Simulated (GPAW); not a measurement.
# Angle-resolved view of monolayer T-SnSe2, strain +1 %, part 3 of 3

How far below the vacuum do the levels of monolayer T-SnSe2, strain +1 % lie, and where along the normal do they sit? Spin–orbit coupling is left out of the bands unless a step names it.

GPAW 26.7.0; DFT, PBEsol, PAW datasets of GPAW, plane waves, scalar-relativistic.

So far, gap on the k-mesh (eV): step 2 (relaxing the atoms) 0.810.

## Step 3: Bands by layer (continued)

A(k,E), middle over k along the path and E. Zero: valence-band maximum.

Ten even steps from '_' (0.00 eV⁻¹) to '@' (1.17 eV⁻¹), each cell a mean:
```
@@**--....----------__________::##%%==--::::::::..--**%%%%%%
____..========++--::##@@@@@@##**::________________....______
________________--==--..__..::..::::::::::........__________
____________________..______::::..__________________________
______________________..::..________________________________
______..::::------::..________::::..________________________
----::....__________..::::::::____..--..____________::::::--
______________________________________::----....::--________
____________________________________________::::..__________
____________________..........______________________________
::....................--==----..............::::::....::::::
____....____........==......------..________________________
________....____::--__________::__::==--..__________________
______..____..==--______________::____..--++****++--::______
__......----==..__________________::..____________..--....__
**++==--::::________________________::::______________::==**
____....________________________________::::::::::::::::..__
____________________________________________________________
__________________::------------..__________________________
____________==++--::..........::--++++..____________________
______::++==__________________________--++::________________
++++++--__________________________________::++====++**++==++
```
Columns: k along the path (Å⁻¹) from 0 to 2.57; rows upwards: E (eV) from -7.28 to 5.51.

Peaks of A(k,E) at the labelled points: for each region the eleven nearest the zero at most, each over 6 % of that point's highest, and the highest may be left out; weight and spread sum the levels within three half widths or 0.3 eV, so near peaks share levels. Peaks of the spectral function, the first 40 of 60 rows:

```tsv
point	weight on	E (eV)	A (1/eV)	weight near the peak	rms spread of levels (eV)
K	total	-7.14	6.148	1	0
K	total	-3.64	12.46	2	0
K	total	-3.24	6.53	1	0
K	total	-0.76	12.72	2	0
K	total	1.92	6.299	1	0
K	total	5.38	12.71	2	0
K	top	-7.14	0.722	0.117	0
K	top	-3.64	3.176	0.508	0
K	top	-3.24	2.113	0.326	0
K	top	-0.76	4.33	0.681	0
K	top	1.92	2.049	0.325	0
K	top	5.38	3.199	0.503	0
K	middle	-7.14	2.684	0.437	0
K	middle	-3.64	3.154	0.509	0
K	middle	-3.24	0.423	0.058	0
K	middle	-0.76	1.381	0.217	0
K	middle	1.92	1.517	0.241	0
K	middle	5.38	4.155	0.654	0
Γ	total	-5.5	6.327	1	0
Γ	total	-1	6.322	1	0
Γ	total	-0.5	12.99	2	0
Γ	total	-0.1	12.64	2	0
Γ	total	1.56	6.383	1	0
Γ	total	2.96	6.395	1	0
Γ	total	4.56	12.75	2	0
Γ	top	-5.5	1.584	0.25	0
Γ	top	-1	1.97	0.312	0
Γ	top	-0.5	3.997	0.614	0
Γ	top	-0.1	4.443	0.705	0
Γ	top	1.56	1.371	0.214	0
Γ	top	2.96	1.435	0.224	0
Γ	top	4.56	2.099	0.329	0
Γ	middle	-5.5	2.262	0.358	0
Γ	middle	-1	0.698	0.11	0
Γ	middle	-0.5	1.715	0.266	0
Γ	middle	-0.1	0.901	0.14	0
Γ	middle	1.56	1.501	0.236	0
Γ	middle	2.96	1.062	0.166	0
Γ	middle	4.56	5.271	0.828	0
M	total	-7	6.283	1	0
```

From the valence-band maximum. Planar mean, electrostatic potential against z:

z (Å), planar mean, electrostatic potential (eV) and a bar from the least value:
```
      0.0        6.1 ##############################
      0.5        6.1 ##############################
      1.0        6.1 ##############################
      1.5        6.1 ##############################
      2.0        6.1 ##############################
      2.5        6.1 ##############################
      3.0        6.1 ##############################
      3.5        6.1 ##############################
      4.0        6.1 ##############################
      4.5        6.1 ##############################
      5.0        6.1 ##############################
      5.5        6.0 ##############################
      6.0        5.6 #############################
      6.5        3.7 ##########################
      7.0       -3.5 ################
      7.5      -13.3 #
      8.0       -4.8 ##############
      8.5       -6.3 ###########
      9.0      -13.8 
      9.5       -7.3 ##########
     10.0       -4.2 ##############
     10.5      -12.8 #
     11.0       -4.9 #############
     11.5        3.3 ##########################
     12.0        5.5 #############################
     12.5        6.0 ##############################
     13.0        6.1 ##############################
     13.5        6.1 ##############################
     14.0        6.1 ##############################
     14.5        6.1 ##############################
     15.0        6.1 ##############################
     15.5        6.1 ##############################
     16.0        6.1 ##############################
     16.5        6.1 ##############################
     17.0        6.1 ##############################
     17.5        6.1 ##############################
```

The DOS has structure finer than the step of the table below, so its rows give means over 1 eV, whole bins alone (the curve runs from -22.4 to 6.32 eV). Peaks (eV: height): -21.0: 43.1, -11.6: 5.59, -0.4: 5.55, 5.5: 5.79.

Table of DOS by E, zero at the valence-band maximum; means over each step:

```tsv
E (eV)	DOS (states/eV/cell)
-21	10.00
-20	0
-19	0
-18	0
-17	0
-16	0
-15	0
-14	0.0224
-13	0.813
-12	2.65
-11	0.514
-10	0
-9	0
-8	0
-7	1.06
-6	0.876
-5	0.0702
-4	1.36
-3	1.63
-2	2.19
-1	3.03
0	1.78
1	0.532
2	1.47
3	0.0835
4	1.15
5	2.69
```

Electrostatic potential energy averaged over the atom's compensation charge by atom:

```tsv
atom	electrostatic potential energy averaged over the atom's compensation charge (eV)
Se1	-183
Sn2	-106
Se3	-183
```

States with weight above 0.08 nearest the zero at K of the zone, within the window kept, -7.1 to 5.5 eV (levels that the program groups as degenerate share a row):

```tsv
E (eV)	weight, total	weight, top	weight, middle
-7.13	1.00	0.12	0.44
-3.63	2.00	0.51	0.51
-3.23	1.00	0.33	0.06
-0.76	2.00	0.68	0.22
1.93	1.00	0.33	0.24
5.38	2.00	0.50	0.65
```

States with weight above 0.08 nearest the zero at Γ of the zone, within the window kept, -7.1 to 5.5 eV (levels that the program groups as degenerate share a row):

```tsv
E (eV)	weight, total	weight, top	weight, middle
-5.50	1.00	0.25	0.36
-0.99	1.00	0.31	0.11
-0.50	2.00	0.61	0.27
-0.09	2.00	0.70	0.14
1.56	1.00	0.21	0.24
2.96	1.00	0.22	0.17
4.56	2.00	0.33	0.83
```

States with weight above 0.08 nearest the zero at M of the zone, within the window kept, -7.1 to 5.5 eV (levels that the program groups as degenerate share a row):

```tsv
E (eV)	weight, total	weight, top	weight, middle
-6.99	1.00	0.15	0.39
-4.36	1.00	0.28	0.18
-2.26	1.00	0.25	0.22
-2.22	1.00	0.30	0.21
-0.62	1.00	0.32	0.13
-0.30	1.00	0.39	0.02
0.81	1.00	0.27	0.27
4.06	1.00	0.26	0.13
```

The largest force component on a free atom is 0.001 eV/Å, so the atoms are at rest for these settings too.

## Step 4: Summary of results

- ionisation potential: 6.12 eV
- electron affinity (Kohn–Sham): 5.30 eV

**Reading.** The valence top of monolayer T-SnSe2, strain +1 % lies 6.12 eV below the vacuum and the lowest empty level 5.30 eV. The gap on the path is indirect, from a point between Γ and M to M. The strain counts from the parent's lattice, not from this functional's own. Spin–orbit coupling is left out, which matters for the heavy atoms here. The affinity uses the Kohn–Sham gap, which is too small, so the true affinity is lower and the true ionisation potential usually higher.

Wall times of the underlying runs (GPAW, PBEsol, SnSe2, 3 atoms, cutoff 420 eV), all on 2 MPI ranks of Intel Xeon at 2.80GHz (Skylake/Cascade Lake), shared host:

| run | k-mesh | wall time |
| --- | --- | --- |
| relaxation | 6×6×1 | 46 s |
| SCF and bands | 12×12×1 | 82 s |

[Logs are printed without paths, hosts, clocks, repeated set-up lines and the standing remarks that a program may print on its own settings, such as how far it seeks lower states.]

[Hosts, paths, dates, database ids (printed as entryN), source tags and the programs' standing remarks are cut or masked in the printed files.]

[Maps of the electrostatic potential energy from the unnamed code leave out the sawtooth potential of an applied field or a dipole correction, so their vacuum need not be flat; work functions include it.]
